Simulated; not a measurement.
# Quasiparticle gap of AgBr (Bromargyrite), part 2 of 2

Wanted: the gap of AgBr (Bromargyrite) with a many-body correction, and the time that it takes.

HSE06, then G0W0 on it, plane waves, PAW. Known limits of the many-body steps: finite bands, screening cutoff and k mesh; no spin-orbit coupling in G0W0; d shells not analysed.

So far. Step 2 (HSE06 levels on the mesh and at listed points): Over mesh and listed points the gap is 2.030 eV, from k = (0.500, 0.500, 0.500) to k = Γ. The least direct gap found is 3.793 eV, at k = Γ.

In doubt: masses and optical values from hybrid runs of this build are listed as unsure (step 3), which bears on the screening that GW takes from such a start; one-shot GW on d or f shells is unsure (step 3), so the values of those runs are not to be relied on.

### 3. The quasiparticle correction

G0W0 replaces the xc potential by a self-energy built once from the orbitals of the start. Levels are corrected in the window of bands that the input names, at points of the mesh.

This step: G0W0 on HSE06, plane waves, PAW; PAW set soft_1.

input.yaml

```yaml
crystal:
  lattice:
    - [0.0, 2.88725, 2.88725]
    - [2.88725, 0.0, 2.88725]
    - [2.88725, 2.88725, 0.0]
  atoms:
    - { symbol: Ag, position: [0.0, 0.0, 0.0] }
    - { symbol: Br, position: [0.5, 0.5, 0.5] }
kpoints:
  mp_grid: { grid: [4, 4, 4] }
hamiltonian:
  xc: hse06
  pseudopotentials: { kind: paw, paw: { folder: soft_1 } }
scf:
  occupations: { method: fixed }
gw:
  n_empty_bands: 143
  ecut_chi: 120
  qp_bands: [v2, c2]
  qp_kpoints: band_edges
  screening: { model: contour_deformation }
```

Launch:

```sh
dft run input.yaml --threads 3 --pin off --max-ram 92160MiB --backend cuda --events-out ev --progress --plain --runs-dir out --devices 1 --max-vram 13GiB
```

Numbers of over 12 decimals in the logs are rounded to 6 here.

The log of the run:

```text
GPUs: using 1 of 1 available (devices: 1).
[...]
GPU FFT provider: cuFFT
GPU libraries: cuBLAS 13.8.2, cuFFT 12.4.0, cuSOLVER 12.3.4
Crystal: 2 atoms, lattice volume = 48.137 Å³
Basis set: ecut = 420 eV, 941 PW (Γ)
Bands: 17, of which v1, the nominal top of the filled ones, is band 13 counted from 1 (12 counted from 0)
Symmetry: 48 space group operations
[...]
k-points: 8 of 64
[...]
GPU buffer pool allocated for 27000 grid points (all kernels)
[...]
SCF iter   1: F=—  HF=-10374.766887 eV  |F-HF|=—  |Δ(HF+E_count)|=         —  Δρ=4.36e-2  dr2=1.17e0  ethr=1.00e-1  ⟨swp⟩=6.0  Hψ=422  notcnv=0
[...]
SCF iter   5: F=-10374.407172 eV  HF=-10374.407190 eV  |F-HF|=1.80e-5  |Δ(HF+E_count)|=   5.17e-5  Δρ=2.59e-4  dr2=3.41e-5  ethr=2.48e-6  ⟨swp⟩=3.0  Hψ=350  notcnv=0
SCF 1 stopped early in 5 iterations: F = -10374.407172 eV  dr2 = 3.41e-5
[...]
GPU FFT provider: cuFFT
GPU libraries: cuBLAS 13.8.2, cuFFT 12.4.0, cuSOLVER 12.3.4
[...]
GPU buffer pool allocated for 27000 grid points (all kernels)
[...]
Frozen-core exchange: fock
SCF iter   1: F=—  HF=-10379.801283 eV  |F-HF|=—  |Δ(HF+E_count)|=         —  Δρ=9.01e-3  dr2=3.85e-2  ethr=1.31e-6  ⟨swp⟩=5.9  Hψ=639  notcnv=0
[...]
SCF iter   5: F=-10379.797771 eV  HF=-10379.797775 eV  |F-HF|=3.57e-6  |Δ(HF+E_count)|=   1.05e-4  Δρ=9.89e-5  dr2=6.07e-6  ethr=4.80e-8  ⟨swp⟩=3.5  Hψ=440  notcnv=0
SCF 2 stopped early in 5 iterations: F = -10379.797771 eV  dr2 = 6.07e-6
[...]
hybrid outer 1: dexx = +9.900e-3 eV, tail = 4.54e-5 eV
GPU FFT provider: cuFFT
GPU libraries: cuBLAS 13.8.2, cuFFT 12.4.0, cuSOLVER 12.3.4
GPU buffer pool allocated for 27000 grid points (all kernels)
[...]
Frozen-core exchange: fock
SCF iter   1: F=—  HF=-10379.798099 eV  |F-HF|=—  |Δ(HF+E_count)|=         —  Δρ=7.89e-5  dr2=1.23e-6  ethr=8.73e-7  ⟨swp⟩=3.0  Hψ=350  notcnv=0
[...]
SCF iter   2: F=-10379.798099 eV  HF=-10379.798099 eV  |F-HF|=9.93e-9  |Δ(HF+E_count)|=   3.91e-7  Δρ=2.13e-5  dr2=7.36e-8  ethr=2.02e-10  ⟨swp⟩=2.1  Hψ=665  notcnv=0
SCF 3 converged in 2 iterations: F = -10379.798099 eV  dr2 = 7.36e-8
[...]
NSCF: frozen V_eff on 8 k-points
Exchange-term sweep: 0 of 8 (spin, k) points
Exchange-term sweep: 1 of 8 (spin, k) points
Exchange-term sweep: 2 of 8 (spin, k) points
Exchange-term sweep: 3 of 8 (spin, k) points
Exchange-term sweep: 4 of 8 (spin, k) points
Exchange-term sweep: 5 of 8 (spin, k) points
Exchange-term sweep: 6 of 8 (spin, k) points
Exchange-term sweep: 7 of 8 (spin, k) points
Exchange-term sweep: 8 of 8 (spin, k) points
G₀W₀ screening: q 1/8
[... further progress lines ...]
[...]
Free energy (F): -10379.798099 eV
Frozen-core exchange: fock
[...]
Internal energy: -10379.798099 eV  (E = F + TS)
E sigma→0 (E₀):  -10379.798099 eV
Fermi energy:    6.982273 eV
[...]
--- Band table (eV; the first three rows and the last of 8) ---
  k-point 0: bands = [... 9 lower, 3.7104, 5.2192, 5.2192, 5.2192, 9.0125, 18.2990]
  k-point 1: bands = [... 9 lower, 3.8490, 4.4328, 6.2346, 6.2346, 11.1927, 15.5908]
  k-point 2: bands = [... 9 lower, 3.9971, 4.4867, 6.9823, 6.9823, 12.0018, 15.2016]
  k-point 7: bands = [... 9 lower, 4.0987, 4.3936, 4.3936, 5.4059, 12.2056, 15.6283]
  guard bands above this table: 2 of the run's 17 bands. The solve was not asked for them (output.publish_guard_bands: true or output.eigenvalues: true publishes all)
--- G₀W₀: contour deformation, 7 samples at zero and on the imaginary axis and 3 off it, 64 q-points, 143 empty bands' worth ---
  eigenvalues of the whole cell's RPA ε∞ on this k-mesh (on a slab, of 1 + 4πα/V) = 4.6369, 4.6369, 4.6369; static W/v taken at q = 0 is 0.215664
  bands read: the sum over 156 bands ends inside a degenerate multiplet in 2 slots, whose members it reads at an even weight; the widest, k=3: bands 156 to 157 (counted from 1) at 1/2 each
  gw.qp_kpoints: band_edges: 6 of 8 stored k-points solved, in 1 pass; an edge of the gap read off the rows below is read off those points alone
    valence top: of the k-points left out ik 7 came nearest to being solved in a further pass, in band 13 (counted from 1, as in the quasiparticle table): it holds the edge there only if its correction is more favourable than any solved in that band by at least 1.576 eV; those differ by 0.225 eV
    conduction bottom: of the k-points left out ik 3 came nearest to being solved in a further pass, in band 14 (counted from 1, as in the quasiparticle table): it holds the edge there only if its correction is more favourable than any solved in that band by at least 2.524 eV; those differ by 0.137 eV
    ik  band        ε_KS         Σx   Σc(E_QP)       V_xc       Z   E_QP_lin       E_QP  E_QP is
     0    12      5.2192   -19.7884     2.3780   -17.0010  0.7879     4.8075     4.8098  root
     0    13      5.2192   -19.7884     2.3780   -17.0010  0.7879     4.8075     4.8098  root
     0    14      9.0125    -8.0416    -3.8322   -12.0042  0.8336     9.1430     9.1428  root
     0    15     18.2990    -7.5652    -4.2343   -11.9924  0.8045    18.4925    18.4919  root
     1    12      6.2346   -25.1815     2.8702   -22.0352  0.7935     5.9577     5.9585  root
     1    13      6.2346   -25.1815     2.8702   -22.0352  0.7935     5.9577     5.9585  root
     1    14     11.1927    -8.7153    -3.8786   -12.7667  0.8253    11.3657    11.3654  root
     1    15     15.5908    -6.6585    -4.3819   -11.1390  0.8043    15.6896    15.6894  root
     2    12      6.9823   -27.2713     2.9618   -24.0998  0.7982     6.7721     6.7726  root
     2    13      6.9823   -27.2713     2.9618   -24.0998  0.7982     6.7721     6.7726  root
     2    14     12.0018    -5.6025    -3.7774    -9.4311  0.8361    12.0530    12.0530  root
     2    15     15.2016    -5.9558    -4.2465   -10.3220  0.8147    15.3214    15.3212  root
     4    12      5.5804   -27.6312     3.4046   -23.9877  0.7870     5.3408     5.3415  root
     4    13      5.8457   -26.0057     3.1134   -22.6214  0.7900     5.5739     5.5748  root
     4    14     11.8584    -7.9615    -4.1798   -12.3290  0.8222    12.0464    12.0461  root
     4    15     14.5728    -7.1215    -4.0554   -11.3003  0.8176    14.6963    14.6960  root
     5    12      4.9327   -27.1407     3.5027   -23.3656  0.7808     4.6593     4.6603  root
     5    13      6.8776   -27.1289     2.9727   -23.9401  0.7977     6.6610     6.6615  root
     5    14     13.3599    -7.8480    -4.0977   -12.0988  0.8168    13.5133    13.5129  root
     5    15     13.6644    -8.0120    -4.4138   -12.6128  0.8099    13.8520    13.8515  root
     6    12      4.2708   -19.0388     2.5637   -16.0406  0.7781     3.8332     3.8363  root
     6    13      4.2708   -19.0388     2.5637   -16.0406  0.7781     3.8332     3.8363  root
     6    14     10.0486    -7.4270    -4.0526   -11.6385  0.8303    10.2077    10.2075  root
     6    15     15.2611    -8.0507    -3.6784   -11.8967  0.8267    15.4291    15.4287  root
```

It took 20 s on 1 × NVIDIA H100 80GB HBM3 (shared by 6 runs) with 3 threads of AMD EPYC 7R13 (Zen 3), shared host; peak memory 1.2 GiB.

This step gave:

```
bands summed                                    : 156
RPA ε∞ on this mesh (eigenvalues)               : 4.637, 4.637, 4.637
plane waves in the screening matrix             : 137
q-points in the mesh                            : 64
G0W0 gap over the corrected points              : 2.370 eV
k of the valence top                            : 0, 0, -0.5
k of the conduction bottom                      : 0, 0, 0
starting gap on the mesh                        : 2.030 eV
Z at the valence top                            : 0.7982
Z at the conduction bottom                      : 0.8336
least direct G0W0 gap over the corrected points : 4.333 eV
```

Over 6 of 8 irreducible mesh points the G0W0 gap is 2.370 eV, from k = (0.000, 0.000, -0.500) to k = Γ. The HSE06 gap of this run on the mesh is 2.030 eV. The two states that bound the G0W0 gap lie that far apart at the start, so the correction of the gap is 2.370 − 2.030 = +0.340 eV.

Labels follow the order of the start: v1 is the top filled band, c1 the lowest empty one; levels that stay degenerate share a row, the window can cut a multiplet, doubted levels are not marked in this list, bands outside the window were not corrected, and the list may be a part of the corrected levels. The levels before and after the correction (eV, zero at the valence-band top of each column):

```csv
,conduction bottom,valence top
HSE06,2.03,0.00
G0W0,2.37,0.00
```

```csv
,level,occupation,energy (eV)
HSE06,Γ v2-v1,2,-1.763
HSE06,Γ c1,0,2.030
HSE06,Γ c2,0,11.317
HSE06,(0 0 -0.5) v2-v1,2,0.000
HSE06,(0 0 -0.5) c1,0,5.020
HSE06,(0 0 -0.5) c2,0,8.219
G0W0,Γ v2-v1,2,-1.963
G0W0,Γ c1,0,2.370
G0W0,Γ c2,0,11.719
G0W0,(0 0 -0.5) v2-v1,2,0.000
G0W0,(0 0 -0.5) c1,0,5.280
G0W0,(0 0 -0.5) c2,0,8.549
```

The parts of the quasiparticle energy for the two states that bound the G0W0 gap, in eV on the run's own scale (QP = start + Σx + Σc − Vxc, with Σc at the quasiparticle energy):

```csv
edge,k,band,start,Σx,Σc,Vxc,Z,QP
valence top,"(0.000, 0.000, -0.500)",12,6.982,−27.271,2.962,−24.100,0.798,6.773
conduction bottom,Γ,14,9.012,−8.042,−3.832,−12.004,0.834,9.143
```

For a hybrid start, Vxc holds its share of exact exchange.

### 4. The runs together

Each gap is the least one over the points named; times are wall times on shared hosts, not benchmarks. A G0W0 time includes the run's own self-consistent start. Runs with listed points see these and the mesh alone, so an edge that moves elsewhere is missed. Symmetry makes (0.500, 0.500, 0.500) and (0.000, 0.000, -0.500) one point.

```csv
level,mesh,"files, cutoff","bands summed, screening",points,gap (eV),valence top,conduction bottom,least direct gap (eV),time
HSE06,4×4×4,"soft_1 PAW, 420 eV",-,mesh and listed points,2.030,"(0.500, 0.500, 0.500)",Γ,3.793,7.7 s
G0W0@HSE06,4×4×4,"soft_1 PAW, 420 eV","156, 120 eV",6 of 8 irreducible mesh points,2.370,"(0.000, 0.000, -0.500)",Γ,4.333,20 s
```

### 5. What came out

```json
{
 "HSE06 gap over mesh and listed points": "2.030 eV, from k = (0.500, 0.500, 0.500) to k = Γ",
 "G0W0@HSE06 gap over 6 of 8 irreducible mesh points": "2.370 eV, from k = (0.000, 0.000, -0.500) to k = Γ",
 "GW settings": "4×4×4 mesh, 143 empty bands, screening to 120 eV, PAW set soft_1 files",
 "known limits": "finite bands, screening cutoff and k mesh; no spin-orbit coupling in G0W0; d shells not analysed"
}
```

In words: Over 6 of 8 irreducible mesh points the G0W0 gap is 2.370 eV, from k = (0.000, 0.000, -0.500) to k = Γ. The HSE06 gap of this run on the mesh is 2.030 eV. The two states that bound the G0W0 gap lie that far apart at the start, so the correction of the gap is 2.370 − 2.030 = +0.340 eV. The valence state moves by 6.773 − 6.982 = −0.209 eV and the conduction state by 9.143 − 9.012 = +0.131 eV, on the run's own scale; how far single levels stand from their limit in bands is not shown. Both edges that HSE06 shows over mesh and listed points lie at k points where levels were corrected. Levels at other points were not corrected, so a lower G0W0 gap elsewhere in the zone is not ruled out. No second run with other bands and screening cutoff is shown, so the distance to the basis limit is not known. On another start, G0W0@PBE runs of this series (4×4×4 mesh, soft_1 PAW; not shown as steps) give 1.544 eV with 63 bands and 60 eV, 1.661 eV with 156 bands and 120 eV and 1.726 eV with 322 bands and 200 eV. G0W0 on other starts in this series, not shown as steps and not all at these settings: 1.661 eV on PBE (4×4×4, soft_1 PAW, 156 bands, 120 eV) and 2.588 eV on PBE0 (4×4×4, soft_1 PAW, 156 bands, 120 eV). Two runs of this series at another level, not shown as steps, test spin-orbit coupling. PBE+SOC against PBE: 0.591 − 0.676 = −0.085 eV, with the same mesh, set of files (read in its fully relativistic form for the spin-orbit run) and cutoff, and both edges at the same k points. The spin-orbit run sees mesh and listed points alone, so its gap is an upper bound: the coupling can move an edge off these points, and the change over the zone, its sign included where it is small, is not known. What spin-orbit coupling does to the G0W0 levels was not computed, so no sum with the G0W0 gap is formed. The G0W0 runs are scalar-relativistic. One-shot GW is known to converge slowly in bands for compounds with shallow d shells. The cell holds Ag; the filling of the d shell and its place against the gap were not analysed here. No pair of G0W0 runs that differ in the mesh alone is shown (4×4×4 is a supercell whose nearest images lie 16 Å apart), so the error from the mesh is not known here. G0W0 is shown with one set of atomic data (soft_1 PAW), so the error from the files is not known here.

[Paths, hosts, dates, memory and timing lines, banners, echoed tables and standing remarks are left out of the program output.]

[Logs are printed without paths, hosts, clocks, repeated set-up lines and the standing remarks that a program may print on its own settings, such as how far it seeks lower states.]

[Runs of the session that timed out or met a known fault of the program may be left out.]

[Cells called generated may have been cut or substituted from an entry of the Crystallography Open Database or the Materials Project.]

[Hosts, paths, dates, database ids (printed as entryN), source tags and the programs' standing remarks are cut or masked in the printed files.]

[Where an RPA ε∞ is given, it is that of the G0W0 mesh and is not shown converged in it. Names of k-points follow the symmetry that the program found, which can be lower than the space group named. Band edges on a path are those of the sampled points; other points can move an edge, and change direct to indirect where valleys lie close.]

[Hybrid gaps are those of their k-mesh and are not shown converged in it.]
